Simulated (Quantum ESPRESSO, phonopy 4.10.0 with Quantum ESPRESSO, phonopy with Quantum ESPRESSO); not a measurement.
# LiH (Fm-3m): linear response and finite displacements, part 2 of 2

Wanted: force constants of LiH (Fm-3m) by two methods.

Quantum ESPRESSO 7.5; DFT PBE, scalar-relativistic, plane waves, GBRV ultrasoft pseudopotentials.

So far. Step 9 (Modes with the sum rule): The rule moves no optical mode by more than 0.2 cm⁻¹. Step 12 (Modes along a direction of q (1 0 0)): The field moves one mode, from 584 to 1076 cm⁻¹; the others stay. The relaxed cell has a = 4.007 Å (conventional setting).

The database entry behind the starting cell differs from later determinations by our own check (the deuteride, about 0.2 % short), so it need not match the best structure at ambient conditions.

## Step 16: From forces to phonons

Forces over shifts give the constants, and symmetry fills in the rest; only wavevectors that fit the supercell are exact.

This step: DFT PBE, scalar-relativistic, plane waves, GBRV ultrasoft pseudopotentials (phonopy 4.10.0 with Quantum ESPRESSO 7.5).

The input, phonons.py:

```python
import numpy as np
from ase.io import read
from phonopy import Phonopy
from phonopy.structure.atoms import PhonopyAtoms

cell = PhonopyAtoms(symbols=['Li', 'H'],
                    cell=[[-2.00360872, 0.0, 2.00360872], [0.0, 2.00360872, 2.00360872], [-2.00360872, 2.00360872, 0.0]],
                    scaled_positions=[[0.0, 0.0, 0.0], [0.5, 0.5, 0.5]])
ph = Phonopy(cell, supercell_matrix=np.diag([2, 2, 2]), primitive_matrix=np.eye(3))
ph.generate_displacements(distance=0.02)
n = len(ph.supercells_with_displacements)
print('displaced supercells:', n, 'of', len(ph.supercell), 'atoms')
forces = np.array([read(f'disp-{i + 1:03d}.out', format='espresso-out').get_forces() for i in range(n)])
ph.forces = forces - forces.mean(axis=1, keepdims=True)
ph.produce_force_constants()
ph.symmetrize_force_constants()
ph.run_mesh([2, 2, 2], is_gamma_center=True)
for q, w, f in zip(ph.mesh.qpoints, ph.mesh.weights, ph.mesh.frequencies):
    print('q', np.round(q, 4), 'weight', w, 'THz', np.round(f, 3))
ph.run_mesh([15, 15, 15], is_gamma_center=True)
ph.run_thermal_properties(temperatures=[100, 300, 600, 900], cutoff_frequency=0.05)
for t, F, S, C in zip(*ph.thermal_properties.thermal_properties):
    print(f'T {t:.0f} K  F {F:.3f} kJ/mol  S {S:.3f} J/K/mol  Cv {C:.3f} J/K/mol')
```

On the command line:

```bash
python phonons.py
```

This step gave:

```
lowest frequency on the path                                       : 0 cm⁻¹
highest optical zone-centre mode (no LO-TO term)                   : 584.0 cm⁻¹
lowest optical zone-centre mode                                    : 584.0 cm⁻¹
lowest mode on the q mesh (acoustic ones at the zone centre apart) : 272.0 cm⁻¹
```

No LO-TO term; unit eigenvectors of the mass-weighted matrix. The modes at Γ (shares of kinetic energy by element, %):

| mode | frequency (cm⁻¹) | symmetry | Li % | H % |
| --- | --- | --- | --- | --- |
| 1 | 0.0 | T1u | 87 | 13 |
| 2 | 0.0 | T1u | 87 | 13 |
| 3 | 0.0 | T1u | 87 | 13 |
| 4 | 584.1 | T1u | 13 | 87 |
| 5 | 584.1 | T1u | 13 | 87 |
| 6 | 584.1 | T1u | 13 | 87 |

Frequencies (cm⁻¹) at each irreducible wavevector; negative means imaginary. Frequencies by wavevector:

| q (fractions) | star | mode 1 | mode 2 | mode 3 | mode 4 | mode 5 | mode 6 |
| --- | --- | --- | --- | --- | --- | --- | --- |
| 0 0 0 | 1 | 0 | 0 | 0 | 584 | 584 | 584 |
| -0.5 0 0 | 4 | 272 | 272 | 520.6 | 769.8 | 769.8 | 1065 |
| -0.5 -0.5 0 | 3 | 313.6 | 313.6 | 413.7 | 819.1 | 819.1 | 1032 |

Phonopy, LO-TO term from ph.x's tensors. The phonon branches at the labelled points (cm⁻¹):

| point | branch 1 | branch 2 | branch 3 | branch 4 | branch 5 | branch 6 |
| --- | --- | --- | --- | --- | --- | --- |
| Γ | 0 | 0 | 0 | 584 | 584 | 1076 |
| halfway | 258 | 258 | 344 | 713 | 713 | 1051 |
| X | 314 | 314 | 414 | 819 | 819 | 1032 |
| halfway | 309 | 338 | 410 | 819 | 843 | 1016 |
| U | 296 | 388 | 399 | 815 | 902 | 972 |
| jump to K | 296 | 388 | 399 | 815 | 902 | 972 |
| halfway | 224 | 289 | 387 | 708 | 743 | 1050 |
| Γ | 0 | 0 | 0 | 584 | 584 | 1076 |
| halfway | 213 | 213 | 364 | 677 | 677 | 1072 |
| L | 272 | 272 | 521 | 770 | 770 | 1065 |
| halfway | 286 | 330 | 467 | 798 | 856 | 1005 |
| W | 339 | 380 | 380 | 846 | 928 | 928 |
| halfway | 326 | 337 | 406 | 832 | 852 | 1002 |
| X | 314 | 314 | 414 | 819 | 819 | 1032 |

The phonon density of states has structure finer than the step of the table below, so its rows give means over 50 cm⁻¹, whole bins alone (the curve runs from -10 to 1118 cm⁻¹). Peaks (cm⁻¹: height): H 813.1: 0.0156, 1033.1: 0.0107; Li 288.0: 0.0202, 415.8: 0.0133.

Phonopy on the run's constants, 21x21x21 mesh, Gaussian sigma 8.1 cm-1. Table of phonon density of states by wavenumber; means over each step; values in 1/cm⁻¹/cell:

| wavenumber (cm⁻¹) | H | Li |
| --- | --- | --- |
| 50 | 8.4e-6 | 7.3e-5 |
| 100 | 3.6e-5 | 3.1e-4 |
| 150 | 7.9e-5 | 9.3e-4 |
| 200 | 1.3e-4 | 0.00259 |
| 250 | 1.6e-4 | 0.00982 |
| 300 | 1.4e-4 | 0.0181 |
| 350 | 1.0e-4 | 0.00928 |
| 400 | 1.4e-4 | 0.00892 |
| 450 | 9.2e-5 | 0.00693 |
| 500 | 1.5e-5 | 0.00209 |
| 550 | 5.1e-6 | 3.3e-5 |
| 600 | 7.0e-4 | 7.2e-5 |
| 650 | 0.00202 | 1.2e-4 |
| 700 | 0.00383 | 1.0e-4 |
| 750 | 0.00815 | 7.3e-5 |
| 800 | 0.0143 | 5.1e-5 |
| 850 | 0.00703 | 1.5e-5 |
| 900 | 0.00337 | 2.0e-7 |
| 950 | 0.00242 | 1.9e-6 |
| 1000 | 0.00746 | 5.6e-5 |
| 1050 | 0.00931 | 3.6e-4 |

The path and the densities of states were interpolated afterwards from the same force constants, with ph.x's ε∞ and Born charges for the LO-TO term.

## Step 17: Side by side: QE ph.x and QE displaced cells

Numbers from this step:

* root-mean-square difference: 0.07 cm⁻¹
* largest difference: 0.12 cm⁻¹
* root-mean-square difference on the path: 0.1 cm⁻¹
* largest difference on the path: 0.3 cm⁻¹

The 12 of 15 modes that differ most. Frequencies side by side:

| q (reciprocal lattice) | mode | QE ph.x (cm⁻¹) | QE displaced cells (cm⁻¹) |
| --- | --- | --- | --- |
| 0 0 0 | 4 | 584 | 584 |
| 0 0 0 | 5 | 584 | 584 |
| 0 0 0 | 6 | 584 | 584 |
| 0 0 -0.5 | 1 | 271.9 | 272 |
| 0 0 -0.5 | 2 | 271.9 | 272 |
| 0 0 -0.5 | 4 | 769.8 | 769.8 |
| 0 0 -0.5 | 5 | 769.8 | 769.8 |
| 0 -0.5 -0.5 | 1 | 313.6 | 313.6 |
| 0 -0.5 -0.5 | 3 | 413.6 | 413.7 |
| 0 -0.5 -0.5 | 4 | 819 | 819.1 |
| 0 -0.5 -0.5 | 5 | 819 | 819.1 |
| 0 -0.5 -0.5 | 6 | 1032 | 1032 |

The two runs side by side. Further quantities:

| quantity | QE ph.x | QE displaced cells |
| --- | --- | --- |
| CPU time (s, shared host) | 45 | 55 |

The interpolated bands of the two lie on top of each other.

At the solved wavevectors the largest difference (acoustic modes at Γ apart) is 0.01 % of the highest mode.

## Step 18: Outcome

| Item | Value |
| --- | --- |
| space group after relaxation | Fm-3m |
| volume per atom | 8.04 Å³ |
| gap on the k-mesh | 2.98 eV |
| highest optical zone-centre mode (no LO-TO term) | 583.8 cm⁻¹ |
| highest mode moved by the LO-TO term | 1076 cm⁻¹ |
| mean high-frequency dielectric constant | 4.46 |
| largest Born charge in size (third of the trace) | 1.03 e |
| mean static dielectric constant | 15.1 |
| q mesh | 2×2×2 |
| lowest mode on the q mesh (acoustic ones at the zone centre apart) | 271.9 cm⁻¹ |
| imaginary modes on the q mesh | none |

QE ph.x and QE displaced cells agree to 0.12 cm⁻¹ (0.01 % of the highest mode compared) on all solved modes but the acoustic ones at Γ, without the LO-TO term. LiH (Fm-3m) is dynamically stable on the 2×2×2 mesh; its spectrum reaches 1076 cm⁻¹. At the PBE level the optical modes of LiH (Fm-3m) at the zone centre (no LO-TO term) lie at 584 cm⁻¹. Along the directions run, the highest mode that the macroscopic field moves lies at 1076 cm⁻¹. Lattice motion raises the mean dielectric constant from 4.456 to 15.13. The Lyddane-Sachs-Teller relation holds: (ωLO/ωTO)² is 3.40 and ε₀/ε∞ is 3.40. These are harmonic frequencies at zero temperature: anharmonic shifts and linewidths and thermal expansion are left out. The q mesh stands for a supercell only 5.7 Å across, so branches between the solved wavevectors are rough.

Wall times in the study that this comes from, which may hold more runs than are used here (PBE, LiH), on shared hosts:

| program | run | atoms | k-mesh | cutoff | q-mesh | supercell | hardware | runs | wall time |
| --- | --- | --- | --- | --- | --- | --- | --- | --- | --- |
| Quantum ESPRESSO's pw.x | SCF | 2 | 8×8×8 | 45 Ry | – | – | 2 MPI ranks of Intel Xeon Platinum 8375C at 2.90GHz (Ice Lake) | 2 | 1.7 to 1.8 s each |
| Quantum ESPRESSO's pw.x | cell relaxation | 2 | 8×8×8 | 54 Ry | – | – | 2 MPI ranks of Intel Xeon Platinum 8375C at 2.90GHz (Ice Lake) | 1 | 4.4 s |
| Quantum ESPRESSO's ph.x | phonons by linear response | 2 | 8×8×8 | 45 Ry | 2×2×2 | – | 2 MPI ranks of Intel Xeon Platinum 8375C at 2.90GHz (Ice Lake) | 1 | 21 s |
| Quantum ESPRESSO's q2r.x | real-space force constants | 2 | 8×8×8 | 45 Ry | 2×2×2 | – | 1 thread of Intel Xeon Platinum 8375C at 2.90GHz (Ice Lake) | 1 | 0.63 s |
| Quantum ESPRESSO's matdyn.x | phonon dispersion | 2 | 8×8×8 | 45 Ry | 2×2×2 | – | 1 thread of Intel Xeon Platinum 8375C at 2.90GHz (Ice Lake) | 3 | 0.59 to 0.6 s each |
| Quantum ESPRESSO's matdyn.x | phonon density of states | 2 | 8×8×8 | 45 Ry | 2×2×2 | – | 1 thread of Intel Xeon Platinum 8375C at 2.90GHz (Ice Lake) | 1 | 17 s |
| Quantum ESPRESSO's dynmat.x | zone-centre modes, IR and Raman | 2 | 8×8×8 | 45 Ry | – | – | 1 thread of Intel Xeon Platinum 8375C at 2.90GHz (Ice Lake) | 4 | 0.58 to 0.59 s each |
| Quantum ESPRESSO's pw.x | SCF | 16 in the unit cell | 4×4×4 | 45 Ry | – | 2×2×2 | 1 thread of Intel Xeon Platinum 8375C at 2.90GHz (Ice Lake) | 2 | 25 to 30 s each |

Each time is that of one step. Some steps read the files of earlier runs, which need not all be listed here.

[Host names and launcher messages were left out of these logs when they were recorded.]

[Logs are printed without paths, hosts, clocks, repeated set-up lines and the standing remarks that a program may print on its own settings, such as how far it seeks lower states.]

[Hosts, paths, dates, database ids (printed as entryN), source tags and the programs' standing remarks are cut or masked in the printed files.]
